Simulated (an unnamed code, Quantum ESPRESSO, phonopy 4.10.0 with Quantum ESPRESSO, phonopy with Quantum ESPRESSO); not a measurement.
**BaThO3 (Pm-3m): zone-centre modes from displaced atoms**

Is this structure of BaThO3 (Pm-3m) stable at the zone centre?

Method: DFT LDA, scalar-relativistic, plane waves, norm-conserving (PseudoDojo; actinides from the unnamed code's generator) pseudopotentials (first level), in Quantum ESPRESSO 7.5.

The database entry behind the starting cell is an old determination (1934), so it need not match the best structure at ambient conditions.

### Step 1. The starting structure

Symmetry: Pm-3m, No. 221, cubic system. The conventional cell has a = 4.480 Å, b = 4.480 Å, c = 4.480 Å, α = 90.00°, β = 90.00°, γ = 90.00°. Ba has 12 O at 3.17 Å nearest. Th has 6 O at 2.24 Å nearest. Nearest to O lie 2 Th at 2.24 Å and 4 Ba at 3.17 Å. Farther neighbours and most contacts between anions are not listed.

### Step 2. A first look

A cheap run with smearing and empty bands tells whether the crystal has a gap, which sets the smearing width and the k meshes later on.

This step: DFT LDA, scalar-relativistic, plane waves, PAW (unnamed code).

input.yaml

```yaml
crystal:
  lattice:
    - [4.48, 0.0, 0.0]
    - [0.0, 4.48, 0.0]
    - [0.0, 0.0, 4.48]
  atoms:
    - { symbol: Ba, position: [0.0, 0.0, 0.0] }
    - { symbol: Th, position: [0.5, 0.5, 0.5] }
    - { symbol: O, position: [0.5, 0.5, 0.0] }
    - { symbol: O, position: [0.0, 0.5, 0.5] }
    - { symbol: O, position: [0.5, 0.0, 0.5] }
kpoints:
  mp_grid: { grid: [4, 4, 4] }
hamiltonian:
  xc: lda
scf:
  occupations: { method: gaussian, width: 0.1 }
output:
  forces: true
  stress: true
  eigenvalues: true
```

Started as:

```
$ dft run input.yaml --threads 2 --pin off --max-ram 5120MiB --backend cpu --events-out ev --progress --plain --runs-dir out
```

Numbers of over 12 decimals in the logs are rounded to 6 here.

Output:

```text
Engine: dft, x86_64-unknown-linux-gnu
Pseudopotentials: kind: paw
Pseudopotential: Ba, paw, valence charge 10, recommended cutoff 420 eV (normal), Ba.paw
Pseudopotential: Th, paw, valence charge 12, recommended cutoff 420 eV (normal), Th.paw
Pseudopotential: O, paw, valence charge 6, recommended cutoff 420 eV (normal), O.paw
Functional definition: SPW92
  exchange = slater_x
  correlation = pw_c
Crystal: 5 atoms, lattice volume = 89.915 Å³
Basis set: ecut = 420 eV, 1791 PW (Γ)
Bands: 25, of which v1, the nominal top of the filled ones, is band 20 counted from 1 (19 counted from 0)
Symmetry: 48 space group operations
Space group: Pm-3m (ITA 221), of the structure as read, at distance tolerance 4.5e-5 Å
k-points: 10 of 64
Non-local potential: Ba, projectors of the file, l = 0: 3, l = 1: 2, l = 2: 2, l = 3: 2
Non-local potential: Th, projectors of the file, l = 0: 3, l = 1: 2, l = 2: 2, l = 3: 3
[...]
--- Forces (eV/Å), atoms counted from 1 ---
  atom   1  Ba    -0.00000000    -0.00000000    -0.00000000
  atom   2  Th     0.00000000    -0.00000000     0.00000000
  atom   3  O      0.00000000     0.00000000     0.00000000
  atom   4  O      0.00000000     0.00000000     0.00000000
  atom   5  O      0.00000000    -0.00000000     0.00000000
  max |Σ_I F_I| component: 4.19e-29 eV/Å
--- Stress (GPa, compression-positive) ---
        2.512959       0.000000       0.000000
        0.000000       2.512959       0.000000
       -0.000000       0.000000       2.512959
  P = ⅓ Tr σ = 2.5130 GPa (25.130 kbar)
--- Band table (eV; the first three rows and the last of 10) ---
  k-point 0: bands = [... 16 lower, 7.8005, 9.9436, 9.9436, 9.9436, 12.8262, 12.8262, 12.9322, 13.3184, ... 1 higher]
  k-point 1: bands = [... 16 lower, 7.6461, 8.4881, 9.8224, 9.8224, 13.4887, 13.5265, 13.5952, 14.1479, ... 1 higher]
  k-point 2: bands = [... 16 lower, 7.4354, 7.4426, 9.7262, 9.7262, 14.1873, 14.2443, 14.2974, 14.5448, ... 1 higher]
  k-point 9: bands = [... 16 lower, 6.9419, 8.7715, 8.7715, 8.7715, 13.7074, 13.7074, 13.7074, 14.7292, ... 1 higher]
[key lines of the parts left out:]
SCF converged after 7 iterations
Free energy (F): -20326.685667 eV
Fermi energy:    11.385589 eV
```

Wall time 0.64 s (2 threads of AMD EPYC 9R14 (Zen 4), shared host); peak memory 0.42 GiB.

Worked out from the results:

| Property | Result |
| --- | --- |
| pressure | 2.513 GPa |
| gap on the k-mesh | 2.883 eV |
| volume per atom | 17.98 Å³ |

A gap of 2.9 eV opens on this mesh, so the crystal is taken as an insulator; the start stands at 2.5 GPa.

### Step 3. Displaced cells, Quantum ESPRESSO LDA

At the zone centre all cells move alike, so single atoms of the unit cell are moved, by 0.01 Å along the few directions that symmetry leaves unlike. Plane waves with NC (PseudoDojo; actinides from the unnamed code's generator) potentials: the basis doesn't move with the atoms and converges with the cutoff.

This step: DFT LDA, scalar-relativistic, plane waves, norm-conserving (PseudoDojo; actinides from the unnamed code's generator) pseudopotentials (Quantum ESPRESSO 7.5).

forces.py

```python
import os
import numpy as np
from ase.io import read, write
from ase.calculators.espresso import Espresso, EspressoProfile
from glob import glob

def calculator(label):
    return Espresso(profile=EspressoProfile(command='mpirun -n 2 pw.x -nk 2', pseudo_dir=os.path.abspath('pseudo')), directory=label,
                    pseudopotentials={'Ba': 'Ba.upf', 'Th': 'Th.upf', 'O': 'O.upf'}, kpts=(4, 4, 4),
                    input_data=dict(ecutwfc=122.0, ecutrho=488.0, occupations='smearing', smearing='gaussian', degauss=0.002, conv_thr=1e-10,
                                    mixing_beta=0.7, electron_maxstep=200, tprnfor=True, tstress=False))

forces = []
for name in sorted(glob('POSCAR-*')):
    atoms = read(name, format='vasp')
    atoms.calc = calculator(name.replace('POSCAR', 'disp'))
    forces.append(atoms.get_forces())
    print(name, 'energy', round(atoms.get_potential_energy(), 6), 'eV  largest force', round(float(abs(forces[-1]).max()), 5), 'eV/A', flush=True)
np.save('forces.npy', np.array(forces))
```

POSCAR

```
Ba Th O 
 1.0000000000000000
     4.4800000000000004    0.0000000000000000    0.0000000000000000
     0.0000000000000000    4.4800000000000004    0.0000000000000000
     0.0000000000000000    0.0000000000000000    4.4800000000000004
 Ba  Th  O  
   1   1   3
Direct
  0.0000000000000000  0.0000000000000000  0.0000000000000000
  0.5000000000000000  0.5000000000000000  0.5000000000000000
  0.5000000000000000  0.5000000000000000  0.0000000000000000
  0.0000000000000000  0.5000000000000000  0.5000000000000000
  0.5000000000000000  0.0000000000000000  0.5000000000000000
```

displace.py

```python
import phonopy
from phonopy.interface.calculator import read_crystal_structure, write_supercells_with_displacements

cell, info = read_crystal_structure('POSCAR', interface_mode='vasp')
ph = phonopy.Phonopy(cell, supercell_matrix=[1, 1, 1], primitive_matrix='P')
ph.generate_displacements(distance=0.01)
write_supercells_with_displacements('vasp', ph.supercell, ph.supercells_with_displacements)
ph.save('phonopy_disp.yaml')
print(len(ph.supercells_with_displacements), 'displaced supercells of', len(ph.supercell), 'atoms')
```

Started as:

```
$ python displace.py
$ python forces.py
```

Output:

```text
POSCAR-001 energy -13929.636321 eV  largest force 0.02906 eV/A
POSCAR-002 energy -13929.635527 eV  largest force 0.1651 eV/A
POSCAR-003 energy -13929.63598 eV  largest force 0.10987 eV/A
```

The largest force components lie between 0.029 and 0.17 eV/Å.

### Step 4. Force constants by phonopy, Quantum ESPRESSO LDA

Forces over shifts give the constants, symmetry fills in the rest, and the drift of the forces is removed so that the acoustic modes vanish at Γ.

phonons.py

```python
import numpy as np
import phonopy

ph = phonopy.load('phonopy_disp.yaml', produce_fc=False, is_nac=False)
f = np.load('forces.npy')
ph.forces = f - f.mean(axis=1, keepdims=True)
ph.produce_force_constants()
ph.symmetrize_force_constants()
ph.run_qpoints([[0, 0, 0]])
print('THz', np.round(ph.qpoints.frequencies[0], 3))
ph.set_irreps([0, 0, 0], degeneracy_tolerance=0.05)
ph.show_irreps()
```

Started as:

```
$ python phonons.py
```

Output:

```text
THz [-4.    -4.    -4.    -3.465 -3.465 -3.465 -0.     0.     0.     3.688
  3.688  3.688 15.829 15.829 15.829]

-------------------------------
  Irreducible representations
-------------------------------
q-point: [0. 0. 0.]
Point group: m-3m
Point group at q-point: m-3m

Original rotation matrices:

     1         2         3         4         5         6
 --------  --------  --------  --------  --------  --------
  1  0  0  -1  0  0   0 -1  0   0  1  0  -1  0  0   1  0  0
  0  1  0   0 -1  0   1  0  0  -1  0  0   0 -1  0   0  1  0
  0  0  1   0  0 -1   0  0  1   0  0 -1   0  0  1   0  0 -1

     7         8         9        10        11        12
 --------  --------  --------  --------  --------  --------
  0  1  0   0 -1  0   1  0  0  -1  0  0   0 -1  0   0  1  0
 -1  0  0   1  0  0   0 -1  0   0  1  0  -1  0  0   1  0  0
  0  0  1   0  0 -1   0  0 -1   0  0  1   0  0 -1   0  0  1

    13        14        15        16        17        18
 --------  --------  --------  --------  --------  --------
 -1  0  0   1  0  0   0  1  0   0 -1  0   0  0  1   0  0 -1
  0  1  0   0 -1  0   1  0  0  -1  0  0   1  0  0  -1  0  0
  0  0 -1   0  0  1   0  0 -1   0  0  1   0  1  0   0 -1  0

    19        20        21        22        23        24
 --------  --------  --------  --------  --------  --------
  0  0  1   0  0 -1   0  0  1   0  0 -1   0  0  1   0  0 -1
  0 -1  0   0  1  0  -1  0  0   1  0  0   0  1  0   0 -1  0
  1  0  0  -1  0  0   0 -1  0   0  1  0  -1  0  0   1  0  0

    25        26        27        28        29        30
 --------  --------  --------  --------  --------  --------
  0  0 -1   0  0  1   0  0 -1   0  0  1   0  0 -1   0  0  1
  1  0  0  -1  0  0   0 -1  0   0  1  0  -1  0  0   1  0  0
  0 -1  0   0  1  0  -1  0  0   1  0  0   0  1  0   0 -1  0

    31        32        33        34        35        36
 --------  --------  --------  --------  --------  --------
  0  0 -1   0  0  1   0  1  0   0 -1  0   1  0  0  -1  0  0
[...]
37        38        39        40        41        42
 --------  --------  --------  --------  --------  --------
[...]
43        44        45        46        47        48
 --------  --------  --------  --------  --------  --------
[...]
Transformation matrix:

 1.000  0.000  0.000
 0.000  1.000  0.000
 0.000  0.000  1.000

Rotation matrices after transformation matrix:

     E         i        C4        S4       C4^2       sgh
 --------  --------  --------  --------  --------  --------
[...]
C4        S4       C4^2       sgh       C2        sgd
 --------  --------  --------  --------  --------  --------
[...]
C4^2       sgh       C2        sgd       C3        S6
 --------  --------  --------  --------  --------  --------
[...]
C2        sgd       C3        S6        C4        S4
 --------  --------  --------  --------  --------  --------
[...]
C3        S6        C2        sgd       C3        S6
 --------  --------  --------  --------  --------  --------
[...]
C4        S4        C3        S6        C4        S4
 --------  --------  --------  --------  --------  --------
[...]
0  1  0   0 -1  0   0  0  1   0  0 -1   0  0  1   0  0 -1
  1  0  0  -1  0  0   1  0  0  -1  0  0   0 -1  0   0  1  0

    C3        S6        C2        sgd       C3        S6
 --------  --------  --------  --------  --------  --------
  0 -1  0   0  1  0  -1  0  0   1  0  0   0 -1  0   0  1  0
  0  0  1   0  0 -1   0  0  1   0  0 -1   0  0 -1   0  0  1
 -1  0  0   1  0  0   0  1  0   0 -1  0   1  0  0  -1  0  0

    C2        sgd       C3        S6        C4        S4
 --------  --------  --------  --------  --------  --------
 -1  0  0   1  0  0   0  1  0   0 -1  0   1  0  0  -1  0  0
  0  0 -1   0  0  1   0  0 -1   0  0  1   0  0 -1   0  0  1
  0 -1  0   0  1  0  -1  0  0   1  0  0   0  1  0   0 -1  0

Character table:

  1 (  -4.000): T1u
    ( 3,   0.0) ( 3, 180.0) ( 1,   0.0) ( 1, 180.0) ( 1, 180.0) ( 1,   0.0)
    ( 1,   0.0) ( 1, 180.0) ( 1, 180.0) ( 1,   0.0) ( 1, 180.0) ( 1,   0.0)
    ( 1, 180.0) ( 1,   0.0) ( 1, 180.0) ( 1,   0.0) ( 0,   0.0) ( 0,   0.0)
    ( 1, 180.0) ( 1,   0.0) ( 0,   0.0) ( 0,   0.0) ( 1,   0.0) ( 1, 180.0)
    ( 0,   0.0) ( 0,   0.0) ( 1, 180.0) ( 1,   0.0) ( 0,   0.0) ( 0,   0.0)
    ( 1,   0.0) ( 1, 180.0) ( 0,   0.0) ( 0,   0.0) ( 1,   0.0) ( 1, 180.0)
    ( 0,   0.0) ( 0,   0.0) ( 1, 180.0) ( 1,   0.0) ( 0,   0.0) ( 0,   0.0)
    ( 1, 180.0) ( 1,   0.0) ( 0,   0.0) ( 0,   0.0) ( 1,   0.0) ( 1, 180.0)

  4 (  -3.465): T2u
    ( 3,   0.0) ( 3, 180.0) ( 1, 180.0) ( 1,   0.0) ( 1, 180.0) ( 1,   0.0)
    ( 1, 180.0) ( 1,   0.0) ( 1, 180.0) ( 1,   0.0) ( 1,   0.0) ( 1, 180.0)
    ( 1, 180.0) ( 1,   0.0) ( 1,   0.0) ( 1, 180.0) ( 0,   0.0) ( 0,   0.0)
    ( 1,   0.0) ( 1, 180.0) ( 0,   0.0) ( 0,   0.0) ( 1, 180.0) ( 1,   0.0)
    ( 0,   0.0) ( 0,   0.0) ( 1,   0.0) ( 1, 180.0) ( 0,   0.0) ( 0,   0.0)
    ( 1, 180.0) ( 1,   0.0) ( 0,   0.0) ( 0,   0.0) ( 1, 180.0) ( 1,   0.0)
    ( 0,   0.0) ( 0,   0.0) ( 1,   0.0) ( 1, 180.0) ( 0,   0.0) ( 0,   0.0)
    ( 1,   0.0) ( 1, 180.0) ( 0,   0.0) ( 0,   0.0) ( 1, 180.0) ( 1,   0.0)

  7 (  -0.000): T1u
[...]
10 (   3.688): T1u
[...]
13 (  15.829): T1u
    ( 3,   0.0) ( 3, 180.0) ( 1,   0.0) ( 1, 180.0) ( 1, 180.0) ( 1,   0.0)
    ( 1,   0.0) ( 1, 180.0) ( 1, 180.0) ( 1,   0.0) ( 1, 180.0) ( 1,   0.0)
    ( 1, 180.0) ( 1,   0.0) ( 1, 180.0) ( 1,   0.0) ( 0,   0.0) ( 0,   0.0)
    ( 1, 180.0) ( 1,   0.0) ( 0,   0.0) ( 0,   0.0) ( 1,   0.0) ( 1, 180.0)
    ( 0,   0.0) ( 0,   0.0) ( 1, 180.0) ( 1,   0.0) ( 0,   0.0) ( 0,   0.0)
    ( 1,   0.0) ( 1, 180.0) ( 0,   0.0) ( 0,   0.0) ( 1,   0.0) ( 1, 180.0)
    ( 0,   0.0) ( 0,   0.0) ( 1, 180.0) ( 1,   0.0) ( 0,   0.0) ( 0,   0.0)
    ( 1, 180.0) ( 1,   0.0) ( 0,   0.0) ( 0,   0.0) ( 1,   0.0) ( 1, 180.0)
```

Worked out from the results:

* highest optical zone-centre mode (no LO-TO term): 528.0 cm⁻¹
* lowest optical zone-centre mode: -133.4 cm⁻¹

No LO-TO term; unit eigenvectors of the mass-weighted matrix. The modes at Γ (shares of kinetic energy by element, %) (negative means imaginary):

```csv
mode,frequency (cm⁻¹),symmetry,Ba %,Th %,O %
1,-133.4,T1u,27,0,72
2,-133.4,T1u,27,0,72
3,-133.4,T1u,27,0,72
4,-115.6,T2u,0,0,100
5,-115.6,T2u,0,0,100
6,-115.6,T2u,0,0,100
7,0.0,T1u,33,56,11
8,0.0,T1u,33,56,12
9,0.0,T1u,33,56,11
10,123.0,T1u,40,39,21
11,123.0,T1u,40,39,21
12,123.0,T1u,40,39,21
13,528.0,T1u,0,5,95
14,528.0,T1u,0,5,95
15,528.0,T1u,0,5,95
```

Displacements in mode 3 (-133.4 cm⁻¹), the largest set to 1:
```
Ba1  0.01  0.01 -0.30
Th2  0.00  0.00  0.03
O3  -0.03 -0.02  0.11
O4   0.00 -0.02  1.00
O5  -0.03  0.00  1.00
```

Displacements in mode 13 (528.0 cm⁻¹), the largest set to 1:
```
Ba1  0.00  0.00 -0.01
Th2  0.00  0.00 -0.06
O3   0.00  0.00  1.00
O4   0.00  0.00 -0.05
O5   0.00  0.07 -0.05
```

The lowest optical mode at Γ is imaginary, 133i cm⁻¹.

### Step 5. Summary of results

| Property | Result |
| --- | --- |
| highest optical zone-centre mode (no LO-TO term) (first level) | 528.0 cm⁻¹ |

**Reading.** With Quantum ESPRESSO LDA the optical modes of BaThO3 at the zone centre run from 133i to 528 cm⁻¹, so the structure is a saddle point at this level. Without the LO-TO term the highest polar mode is the transverse one. No LO-TO term was added to the displaced-cell results, so polar modes near Γ lack their splitting. These are harmonic frequencies in the cell as listed, which was not relaxed: anharmonic shifts and linewidths are left out, and soft modes can hang on that cell. Spin-orbit coupling is left out, which can matter for the heavy elements here.

[Host names and launcher messages were left out of these logs when they were recorded.]

[Logs are printed without paths, hosts, clocks, repeated set-up lines and the standing remarks that a program may print on its own settings, such as how far it seeks lower states.]

[Hosts, paths, dates, database ids (printed as entryN), source tags and the programs' standing remarks are cut or masked in the printed files.]
